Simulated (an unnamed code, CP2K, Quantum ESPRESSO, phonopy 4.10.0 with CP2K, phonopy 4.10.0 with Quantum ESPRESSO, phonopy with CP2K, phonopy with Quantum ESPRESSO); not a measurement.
# AlP (P6_3mc): converging finite-displacement phonons

Aim: how the phonons of AlP (P6_3mc) from displaced cells move with one setting.

Program: Quantum ESPRESSO 7.5. Level of theory: DFT LDA, plane waves, GBRV ultrasoft pseudopotentials (first level). Results are calculated unless marked as measured.

### Step 1. Starting point

Symmetry: P6_3mc, No. 186, hexagonal system. The conventional cell has a = 3.863 Å, b = 3.863 Å, c = 6.341 Å, α = 90.00°, β = 90.00°, γ = 120.00°. Al has 4 P at 2.37 to 2.38 Å nearest. Nearest to P lie 4 Al at 2.37 to 2.38 Å. Farther neighbours are not listed.

### Step 2. A probe with smearing

A cheap run with smearing and empty bands tells whether the crystal has a gap, which sets the smearing width and the k meshes later on.

This step: DFT LDA, scalar-relativistic, plane waves, PAW; PAW set soft_1 (unnamed code).

input.yaml reads:

```yaml
crystal:
  lattice:
    - [3.86348279, 0.0, 0.0]
    - [-1.93174139, 3.34587424, 0.0]
    - [0.0, 0.0, 6.34144315]
  atoms:
    - { symbol: Al, position: [0.33333333, 0.66666667, 6.9e-05] }
    - { symbol: Al, position: [0.66666667, 0.33333333, 0.500069] }
    - { symbol: P, position: [0.33333333, 0.66666667, 0.374931] }
    - { symbol: P, position: [0.66666667, 0.33333333, 0.874931] }
kpoints:
  mp_grid: { grid: [6, 6, 4] }
hamiltonian:
  xc: lda
  pseudopotentials: { kind: paw, paw: { folder: soft_1 }, xc_functional: pbe }
scf:
  occupations: { method: gaussian, width: 0.1 }
output:
  forces: true
  stress: true
  eigenvalues: true
```

Run with:

```
$ dft run input.yaml --threads 2 --pin off --max-ram 5120MiB --backend cpu --events-out ev --progress --plain --runs-dir out
```

Numbers of over 12 decimals in the logs are rounded to 6 here.

The log of the run:

```text
Engine: dft, aarch64-unknown-linux-gnu
Pseudopotentials: kind: paw
Pseudopotential: Al, paw, valence charge 3, recommended cutoff 420 eV (normal), soft_1/Al.paw
Pseudopotential: P, paw, valence charge 5, recommended cutoff 420 eV (normal), soft_1/P.paw
Functional definition: SPW92
  exchange = slater_x
  correlation = pw_c
Crystal: 4 atoms, lattice volume = 81.974 Å³
Basis set: ecut = 420 eV, 1617 PW (Γ)
Bands: 12, of which v1, the nominal top of the filled ones, is band 8 counted from 1 (7 counted from 0)
Symmetry: 12 space group operations
Space group: P63mc (ITA 186), of the structure as read, at distance tolerance 4.3e-5 Å
k-points: 21 of 144 (time reversal used)
Non-local potential: Al, projectors of the file, l = 0: 2, l = 1: 2, l = 2: 1
Non-local potential: P, projectors of the file, l = 0: 2, l = 1: 2, l = 2: 1
[...]
E_smearing   = -0.000000  (= −TS)
  E_closure    = -0.000000  (closes the sum)
  Σ components = -2480.048385   (vs F -2480.048385, Δ=0.00e0)
--- Forces (eV/Å), atoms counted from 1 ---
  atom   1  Al     0.00000000     0.00000000    -0.00392888
  atom   2  Al    -0.00000000    -0.00000000    -0.00392888
  atom   3  P      0.00000000     0.00000000     0.00392249
  atom   4  P     -0.00000000    -0.00000000     0.00392249
  max |Σ_I F_I| component: 1.28e-5 eV/Å
--- Stress (GPa, compression-positive) ---
       -1.832954      -0.000000      -0.000000
        0.000000      -1.832954       0.000000
       -0.000000       0.000000      -1.864817
  P = ⅓ Tr σ = -1.8436 GPa (-18.436 kbar)
--- Band table (eV; the first three rows and the last of 21) ---
  k-point 0: bands = [... 4 lower, 3.9584, 4.7737, 4.8884, 4.8884, 7.1463, 7.9496, 9.0358, 9.0358]
  k-point 1: bands = [... 4 lower, 4.0734, 4.0734, 4.7261, 4.7261, 7.3622, 8.6289, 9.1458, 9.1458]
  k-point 2: bands = [... 4 lower, 4.3766, 4.3766, 4.3766, 4.3766, 7.9676, 7.9676, 9.5529, 9.5529]
  k-point 20: bands = [... 4 lower, 1.4042, 1.4042, 3.6512, 3.6512, 7.8692, 7.8692, 9.4731, 9.4731]
[key lines of the parts left out:]
SCF converged after 7 iterations
Free energy (F): -2480.048385 eV
Fermi energy:    5.787553 eV
```

Wall time 1.3 s (2 threads of Arm Neoverse V1, shared host); peak memory 0.36 GiB; 2.5 s of CPU time.

Numbers from this step:

```yaml
pressure: -1.844 GPa
gap_on_the_k_mesh: 1.801 eV
volume_per_atom: 20.49 Å³
```

A gap of 1.8 eV opens on this mesh, so the crystal is taken as an insulator; the start stands at -1.8 GPa.

### Step 3. The level's own cell, Quantum ESPRESSO LDA

A level has its own equilibrium cell, which is sought here; levels that aren't relaxed below take the first one's cell. Plane waves with GBRV ultrasoft potentials: the basis doesn't move with the atoms and converges with the cutoff.

This step: DFT LDA, plane waves, GBRV ultrasoft pseudopotentials (Quantum ESPRESSO 7.5).

relax.py reads:

```python
import os
import numpy as np
from ase.io import read, write
from ase.calculators.espresso import Espresso, EspressoProfile
from ase.constraints import FixSymmetry
from ase.optimize import BFGS
from ase.filters import FrechetCellFilter

def calculator(label):
    return Espresso(profile=EspressoProfile(command='mpirun -n 2 pw.x -nk 2', pseudo_dir=os.path.abspath('pseudo')), directory=label,
                    pseudopotentials={'Al': 'Al.upf', 'P': 'P.upf'}, kpts=(9, 9, 4),
                    input_data=dict(ecutwfc=54.0, ecutrho=324.0, occupations='smearing', smearing='gaussian', degauss=0.002, conv_thr=1e-10,
                                    mixing_beta=0.7, electron_maxstep=200, tprnfor=True, tstress=True))

atoms = read('POSCAR')
atoms.set_constraint(FixSymmetry(atoms, symprec=1e-3))
atoms.calc = calculator('relax')
opt = BFGS(FrechetCellFilter(atoms), trajectory='relax.traj')
if not opt.run(fmax=0.002, steps=80):
    raise RuntimeError('relaxation not converged')
print('cell', atoms.cell.cellpar().round(4), 'volume per atom', round(atoms.get_volume() / len(atoms), 4))
```

POSCAR reads:

```
Al P 
 1.0000000000000000
     3.8634827899999999    0.0000000000000000    0.0000000000000000
    -1.9317413900000000    3.3458742400000001    0.0000000000000000
     0.0000000000000000    0.0000000000000000    6.3414431499999999
 Al  P  
   2   2
Direct
  0.3333333300000000  0.6666666700000000  0.0000690000000000
  0.6666666700000000  0.3333333300000000  0.5000690000000000
  0.3333333300000000  0.6666666700000000  0.3749310000000000
  0.6666666700000000  0.3333333300000000  0.8749310000000000
```

Run with:

```
$ python relax.py
```

The log of the run:

```text
[banners, grids, parts of the stress and lines that vanish by symmetry left out]
[clock times left out]
Step          Energy          fmax
BFGS:    0     -606.610029        0.249805
BFGS:    1     -606.612452        0.221147
BFGS:    2     -606.621031        0.008404
BFGS:    3     -606.621039        0.004652
[...]
BFGS:    7     -606.621046        0.003698
BFGS:    8     -606.621047        0.001895
cell [  3.8335   3.8335   6.2976  90.      90.     120.    ] volume per atom 20.0377
```

Step by step:

| step | energy less that of the first step (eV) | largest force (eV/Å) | volume (Å³) |
| --- | --- | --- | --- |
| 1 | 0.0000 | 0.0009 | 81.97 |
| 2 | -0.0024 | 0.0001 | 81.76 |
| 3 | -0.0110 | 0.0065 | 80.12 |
| 4 | -0.0110 | 0.0047 | 80.16 |
| 5 | -0.0110 | 0.0032 | 80.16 |
| 6 | -0.0110 | 0.0010 | 80.16 |
| 7 | -0.0110 | 0.0018 | 80.16 |
| 8 | -0.0110 | 0.0024 | 80.15 |
| 9 | -0.0110 | 0.0015 | 80.15 |

| conventional cell, symmetrised | before | after | change |
| --- | --- | --- | --- |
| a (Å) | 3.863 | 3.834 | -0.8 % |
| b (Å) | 3.863 | 3.834 | -0.8 % |
| c (Å) | 6.341 | 6.298 | -0.7 % |
| volume (Å³/atom) | 20.49 | 20.04 | -2.2 % |

Final coordinates:

```
CELL_PARAMETERS angstrom
3.83354 0.00000 0.00000
-1.91677 3.31995 0.00000
0.00000 0.00000 6.29763
ATOMIC_POSITIONS crystal
Al 0.33333 0.66667 0.00017
Al 0.66667 0.33333 0.50017
P 0.33333 0.66667 0.37483
P 0.66667 0.33333 0.87483
```

Worked out from the results:

```
volume per atom : 20.04 Å³
```

The cutoff is raised for this step, since the stress converges more slowly than the forces and a low one would shrink the cell.

### Step 4. Forces on displaced atoms, Quantum ESPRESSO LDA (own cell)

At the zone centre all cells move alike, so single atoms of the unit cell are moved, by 0.02 Å along the few directions that symmetry leaves unlike. A plane-wave run of another program serves as the yardstick of the series.

forces.py reads:

```python
import os
import numpy as np
from ase.io import read, write
from ase.calculators.espresso import Espresso, EspressoProfile
from glob import glob

def calculator(label):
    return Espresso(profile=EspressoProfile(command='mpirun -n 2 pw.x -nk 2', pseudo_dir=os.path.abspath('pseudo')), directory=label,
                    pseudopotentials={'Al': 'Al.upf', 'P': 'P.upf'}, kpts=(9, 9, 4),
                    input_data=dict(ecutwfc=40.0, ecutrho=240.0, occupations='smearing', smearing='gaussian', degauss=0.002, conv_thr=1e-10,
                                    mixing_beta=0.7, electron_maxstep=200, tprnfor=True, tstress=False))

forces = []
for name in sorted(glob('POSCAR-*')):
    atoms = read(name, format='vasp')
    atoms.calc = calculator(name.replace('POSCAR', 'disp'))
    forces.append(atoms.get_forces())
    print(name, 'energy', round(atoms.get_potential_energy(), 6), 'eV  largest force', round(float(abs(forces[-1]).max()), 5), 'eV/A', flush=True)
np.save('forces.npy', np.array(forces))
```

POSCAR reads:

```
Al P 
 1.0000000000000000
     3.8335427703848604    0.0000000000000000    0.0000000000000000
    -1.9167713851924302    3.3199454256474632    0.0000000000000000
     0.0000000000000000    0.0000000000000000    6.2976334999999990
 Al  P  
   2   2
Direct
  0.3333333333333333  0.6666666666666666  0.0001726000000000
  0.6666666666666666  0.3333333333333333  0.5001726000000000
  0.3333333333333333  0.6666666666666666  0.3748274000000000
  0.6666666666666666  0.3333333333333333  0.8748274000000000
```

displace.py reads:

```python
import phonopy
from phonopy.interface.calculator import read_crystal_structure, write_supercells_with_displacements

cell, info = read_crystal_structure('POSCAR', interface_mode='vasp')
ph = phonopy.Phonopy(cell, supercell_matrix=[1, 1, 1], primitive_matrix='P')
ph.generate_displacements(distance=0.02)
write_supercells_with_displacements('vasp', ph.supercell, ph.supercells_with_displacements)
ph.save('phonopy_disp.yaml')
print(len(ph.supercells_with_displacements), 'displaced supercells of', len(ph.supercell), 'atoms')
```

Run with:

```
$ python displace.py
$ python forces.py
```

The log of the run:

```text
POSCAR-001 energy -606.617936 eV  largest force 0.21498 eV/A
POSCAR-002 energy -606.618024 eV  largest force 0.20213 eV/A
POSCAR-003 energy -606.618022 eV  largest force 0.20458 eV/A
POSCAR-004 energy -606.617942 eV  largest force 0.21602 eV/A
```

The largest force components lie between 0.20 and 0.22 eV/Å. The forces are taken at 40 Ry, well under the cutoff of the relaxation, so they carry a larger basis error.

### Step 5. From forces to phonons, Quantum ESPRESSO LDA (own cell)

Forces over shifts give the constants, symmetry fills in the rest, and the drift of the forces is removed so that the acoustic modes vanish at Γ.

phonons.py reads:

```python
import numpy as np
import phonopy

ph = phonopy.load('phonopy_disp.yaml', produce_fc=False, is_nac=False)
f = np.load('forces.npy')
ph.forces = f - f.mean(axis=1, keepdims=True)
ph.produce_force_constants()
ph.symmetrize_force_constants()
ph.run_qpoints([[0, 0, 0]])
print('THz', np.round(ph.qpoints.frequencies[0], 3))
ph.set_irreps([0, 0, 0], degeneracy_tolerance=0.05)
ph.show_irreps()
```

Run with:

```
$ python phonons.py
```

The log of the run:

```text
THz [-0.     0.     0.     2.991  2.991 10.065 12.006 12.773 12.773 13.037
 13.199 13.199]

-------------------------------
  Irreducible representations
-------------------------------
q-point: [0. 0. 0.]
Point group: 6mm
Point group at q-point: 6mm

Original rotation matrices:

     1         2         3         4         5         6
 --------  --------  --------  --------  --------  --------
  1  0  0   1 -1  0   0 -1  0  -1  0  0  -1  1  0   0  1  0
  0  1  0   1  0  0   1 -1  0   0 -1  0  -1  0  0  -1  1  0
  0  0  1   0  0  1   0  0  1   0  0  1   0  0  1   0  0  1

     7         8         9        10        11        12
 --------  --------  --------  --------  --------  --------
  0  1  0   1  0  0   1 -1  0   0 -1  0  -1  0  0  -1  1  0
  1  0  0   1 -1  0   0 -1  0  -1  0  0  -1  1  0   0  1  0
  0  0  1   0  0  1   0  0  1   0  0  1   0  0  1   0  0  1

Transformation matrix:

 1.000  0.000  0.000
 0.000  1.000  0.000
 0.000  0.000  1.000

Rotation matrices after transformation matrix:

     E        C6        C3        C2        C3        C6
 --------  --------  --------  --------  --------  --------
  1  0  0   1 -1  0   0 -1  0  -1  0  0  -1  1  0   0  1  0
  0  1  0   1  0  0   1 -1  0   0 -1  0  -1  0  0  -1  1  0
  0  0  1   0  0  1   0  0  1   0  0  1   0  0  1   0  0  1

    sgd       sgv       sgd       sgv       sgd       sgv
 --------  --------  --------  --------  --------  --------
  0  1  0   1  0  0   1 -1  0   0 -1  0  -1  0  0  -1  1  0
  1  0  0   1 -1  0   0 -1  0  -1  0  0  -1  1  0   0  1  0
  0  0  1   0  0  1   0  0  1   0  0  1   0  0  1   0  0  1

Character table:

  1 (  -0.000): Not found. Try adjusting tolerance value in IRREPS.
    ( 3,   0.0) ( 2,   0.0) ( 0,   0.0) ( 1, 180.0) ( 0,   0.0) ( 2,   0.0)
    ( 1,   0.0) ( 1,   0.0) ( 1,   0.0) ( 1,   0.0) ( 1,   0.0) ( 1,   0.0)

  4 (   2.991): E2
    ( 2,   0.0) ( 1, 180.0) ( 1, 180.0) ( 2,   0.0) ( 1, 180.0) ( 1, 180.0)
    ( 0,   0.0) ( 0,   0.0) ( 0,   0.0) ( 0,   0.0) ( 0,   0.0) ( 0,   0.0)

  6 (  10.065): B1
    ( 1,   0.0) ( 1, 180.0) ( 1,   0.0) ( 1, 180.0) ( 1,   0.0) ( 1, 180.0)
    ( 1, 180.0) ( 1,   0.0) ( 1, 180.0) ( 1,   0.0) ( 1, 180.0) ( 1,   0.0)

  7 (  12.006): B1
    ( 1,   0.0) ( 1, 180.0) ( 1,   0.0) ( 1, 180.0) ( 1,   0.0) ( 1, 180.0)
    ( 1, 180.0) ( 1,   0.0) ( 1, 180.0) ( 1,   0.0) ( 1, 180.0) ( 1,   0.0)

  8 (  12.773): E2
    ( 2,   0.0) ( 1, 180.0) ( 1, 180.0) ( 2,   0.0) ( 1, 180.0) ( 1, 180.0)
    ( 0,   0.0) ( 0,   0.0) ( 0,   0.0) ( 0,   0.0) ( 0,   0.0) ( 0,   0.0)

 10 (  13.037): A1
    ( 1,   0.0) ( 1,   0.0) ( 1,   0.0) ( 1,   0.0) ( 1,   0.0) ( 1,   0.0)
    ( 1,   0.0) ( 1,   0.0) ( 1,   0.0) ( 1,   0.0) ( 1,   0.0) ( 1,   0.0)

 11 (  13.199): E1
    ( 2,   0.0) ( 1,   0.0) ( 1, 180.0) ( 2, 180.0) ( 1, 180.0) ( 1,   0.0)
    ( 0,   0.0) ( 0,   0.0) ( 0,   0.0) ( 0,   0.0) ( 0,   0.0) ( 0,   0.0)
```

Worked out from the results:

- highest optical zone-centre mode (no LO-TO term): 440.3 cm⁻¹
- lowest optical zone-centre mode: 99.75 cm⁻¹

No LO-TO term; unit eigenvectors of the mass-weighted matrix. The modes at Γ (shares of kinetic energy by element, %):

| mode | frequency (cm⁻¹) | Al % | P % |
| --- | --- | --- | --- |
| 1 | 0.0 | 47 | 53 |
| 2 | 0.0 | 47 | 53 |
| 3 | 0.0 | 47 | 53 |
| 4 | 99.8 | 47 | 53 |
| 5 | 99.8 | 47 | 53 |
| 6 | 335.7 | 32 | 68 |
| 7 | 400.5 | 68 | 32 |
| 8 | 426.1 | 53 | 47 |
| 9 | 426.1 | 53 | 47 |
| 10 | 434.9 | 53 | 47 |
| 11 | 440.3 | 53 | 47 |
| 12 | 440.3 | 53 | 47 |

Displacements in mode 4 (99.8 cm⁻¹), the largest set to 1:
```
Al1 -0.14 -1.00  0.00
Al2  0.14  1.00  0.00
P3   0.14  0.99  0.00
P4  -0.14 -0.99  0.00
```

Displacements in mode 11 (440.3 cm⁻¹), the largest set to 1:
```
Al1  0.07  1.00  0.00
Al2  0.07  1.00  0.00
P3  -0.06 -0.87  0.00
P4  -0.06 -0.87  0.00
```

The lowest optical mode at Γ lies at 100 cm⁻¹.

### Step 6. Forces on displaced atoms, shift 0.02 Å

A small shift can drown in the noise of the forces and a large one picks up anharmonic terms, so the shift is scanned. Gaussian orbitals (SZV-MOLOPT-SR-GTH) carry the states and a plane-wave grid the density; both limit the forces.

This step: DFT LDA, Gaussian and plane waves, SZV-MOLOPT-SR-GTH basis, GTH pseudopotentials (CP2K 2026.2).

forces.py reads:

```python
import os
import numpy as np
from ase.io import read, write
from ase.units import Rydberg
from ase.calculators.cp2k import CP2K
from glob import glob

INP = '''&FORCE_EVAL
 &DFT
  &XC
   &XC_FUNCTIONAL PADE
   &END
  &END
  &MGRID
   REL_CUTOFF 60
  &END
  &QS
   EPS_DEFAULT 1E-12
  &END
  &KPOINTS
   SCHEME MONKHORST-PACK 9 9 4
   GAMMA_CENTERED T
  &END
  &SCF
   EPS_SCF 2E-8
   SCF_GUESS ATOMIC
   ADDED_MOS 8
   &DIAGONALIZATION
   &END
   &MIXING
    METHOD BROYDEN_MIXING
    ALPHA 0.2
    NBUFFER 10
   &END
   &SMEAR
    METHOD FERMI_DIRAC
    ELECTRONIC_TEMPERATURE 300
   &END
  &END
 &END
&END'''

def calculator(label):
    return CP2K(command='mpirun -n 2 cp2k.psmp -s', label=label, xc=None, basis_set='SZV-MOLOPT-SR-GTH', basis_set_file='BASIS_MOLOPT',
                potential_file='GTH_POTENTIALS', pseudo_potential='GTH-PADE', cutoff=800 * Rydberg, max_scf=200,
                stress_tensor=False, print_level='MEDIUM', inp=INP)

forces = []
for name in sorted(glob('POSCAR-*')):
    atoms = read(name, format='vasp')
    atoms.calc = calculator(name.replace('POSCAR', 'disp'))
    forces.append(atoms.get_forces())
    print(name, 'energy', round(atoms.get_potential_energy(), 6), 'eV  largest force', round(float(abs(forces[-1]).max()), 5), 'eV/A', flush=True)
    atoms.calc.close()
np.save('forces.npy', np.array(forces))
```

POSCAR is that of step 4.

displace.py is that of step 4.

Run with:

```
$ python displace.py
$ python forces.py
```

The log of the run:

```text
POSCAR-001 energy -474.369382 eV  largest force 0.21729 eV/A
POSCAR-002 energy -474.367263 eV  largest force 0.33326 eV/A
POSCAR-003 energy -474.367323 eV  largest force 0.32574 eV/A
POSCAR-004 energy -474.369447 eV  largest force 0.20912 eV/A
```

The largest force components lie between 0.21 and 0.33 eV/Å.

### Step 7. Force constants by phonopy, shift 0.02 Å

phonons.py is that of step 5.

Run with:

```
$ python phonons.py
```

The log of the run:

```text
THz [-0.     0.     0.     3.758  3.758 11.557 13.601 14.47  14.47  14.846
 14.98  14.98 ]

-------------------------------
  Irreducible representations
-------------------------------
q-point: [0. 0. 0.]
Point group: 6mm
Point group at q-point: 6mm

Original rotation matrices:

     1         2         3         4         5         6
 --------  --------  --------  --------  --------  --------
  1  0  0   1 -1  0   0 -1  0  -1  0  0  -1  1  0   0  1  0
  0  1  0   1  0  0   1 -1  0   0 -1  0  -1  0  0  -1  1  0
  0  0  1   0  0  1   0  0  1   0  0  1   0  0  1   0  0  1

     7         8         9        10        11        12
 --------  --------  --------  --------  --------  --------
[...]
Transformation matrix:

 1.000  0.000  0.000
 0.000  1.000  0.000
 0.000  0.000  1.000

Rotation matrices after transformation matrix:

     E        C6        C3        C2        C3        C6
 --------  --------  --------  --------  --------  --------
[...]
sgd       sgv       sgd       sgv       sgd       sgv
 --------  --------  --------  --------  --------  --------
[...]
1  0  0   1 -1  0   0 -1  0  -1  0  0  -1  1  0   0  1  0
  0  0  1   0  0  1   0  0  1   0  0  1   0  0  1   0  0  1

Character table:

  1 (   0.000): Not found. Try adjusting tolerance value in IRREPS.
    ( 3,   0.0) ( 2,   0.0) ( 0,   0.0) ( 1, 180.0) ( 0,   0.0) ( 2,   0.0)
    ( 1,   0.0) ( 1,   0.0) ( 1,   0.0) ( 1,   0.0) ( 1,   0.0) ( 1,   0.0)

  4 (   3.758): E2
    ( 2,   0.0) ( 1, 180.0) ( 1, 180.0) ( 2,   0.0) ( 1, 180.0) ( 1, 180.0)
[...]
6 (  11.557): B1
[...]
7 (  13.601): B1
[...]
8 (  14.470): E2
[...]
10 (  14.846): A1
[...]
11 (  14.980): E1
    ( 2,   0.0) ( 1,   0.0) ( 1, 180.0) ( 2, 180.0) ( 1, 180.0) ( 1,   0.0)
    ( 0,   0.0) ( 0,   0.0) ( 0,   0.0) ( 0,   0.0) ( 0,   0.0) ( 0,   0.0)
```

The highest optical mode goes from 440 cm⁻¹ in the first run to 500 cm⁻¹ in the same cell.

### Step 8. Side by side: Quantum ESPRESSO LDA GBRV ultrasoft 40 (own cell) and CP2K LDA SZV-MOLOPT-SR-GTH 800, shift 0.02 A

Modes are matched by rank at each shared wavevector, so modes of unlike symmetry can be paired where their order differs.

Numbers from this step:

```yaml
root_mean_square_difference: 51.34 cm⁻¹
largest_difference: 60.32 cm⁻¹
```

Mode numbers are those of the first run; the acoustic modes at Γ are left out. Frequencies side by side, by row:

| q (reciprocal lattice) | mode | Quantum ESPRESSO LDA GBRV ultrasoft 40 (own cell) (cm⁻¹) | CP2K LDA SZV-MOLOPT-SR-GTH 800, shift 0.02 A (cm⁻¹) |
| --- | --- | --- | --- |
| 0 0 0 | 4 | 99.75 | 125.4 |
| 0 0 0 | 5 | 99.75 | 125.4 |
| 0 0 0 | 6 | 335.7 | 385.5 |
| 0 0 0 | 7 | 400.5 | 453.7 |
| 0 0 0 | 8 | 426.1 | 482.7 |
| 0 0 0 | 9 | 426.1 | 482.7 |
| 0 0 0 | 10 | 434.9 | 495.2 |
| 0 0 0 | 11 | 440.3 | 499.7 |
| 0 0 0 | 12 | 440.3 | 499.7 |

The largest difference on the solved modes is 60.3 cm⁻¹, 14 % of the first level's highest frequency, between 435 and 495 cm⁻¹ as paired by rank.

### Step 9. Forces on displaced atoms, shift 0.001 Å

forces.py is that of step 6.

POSCAR is that of step 6.

displace.py, as its differences from that of step 6:

```diff
@@ -5,3 +5,3 @@
 ph = phonopy.Phonopy(cell, supercell_matrix=[1, 1, 1], primitive_matrix='P')
-ph.generate_displacements(distance=0.02)
+ph.generate_displacements(distance=0.001)
 write_supercells_with_displacements('vasp', ph.supercell, ph.supercells_with_displacements)
```

Run with:

```
$ python displace.py
$ python forces.py
```

The log of the run:

```text
POSCAR-001 energy -474.371433 eV  largest force 0.06557 eV/A
POSCAR-002 energy -474.371326 eV  largest force 0.07666 eV/A
POSCAR-003 energy -474.371326 eV  largest force 0.07627 eV/A
POSCAR-004 energy -474.371434 eV  largest force 0.06518 eV/A
```

The largest force components lie between 0.065 and 0.077 eV/Å.

(Part 1 of 3 ends here.)

[Host names and launcher messages were left out of these logs when they were recorded.]

[Logs are printed without paths, hosts, clocks, repeated set-up lines and the standing remarks that a program may print on its own settings, such as how far it seeks lower states.]

[Hosts, paths, dates, database ids (printed as entryN), source tags and the programs' standing remarks are cut or masked in the printed files.]
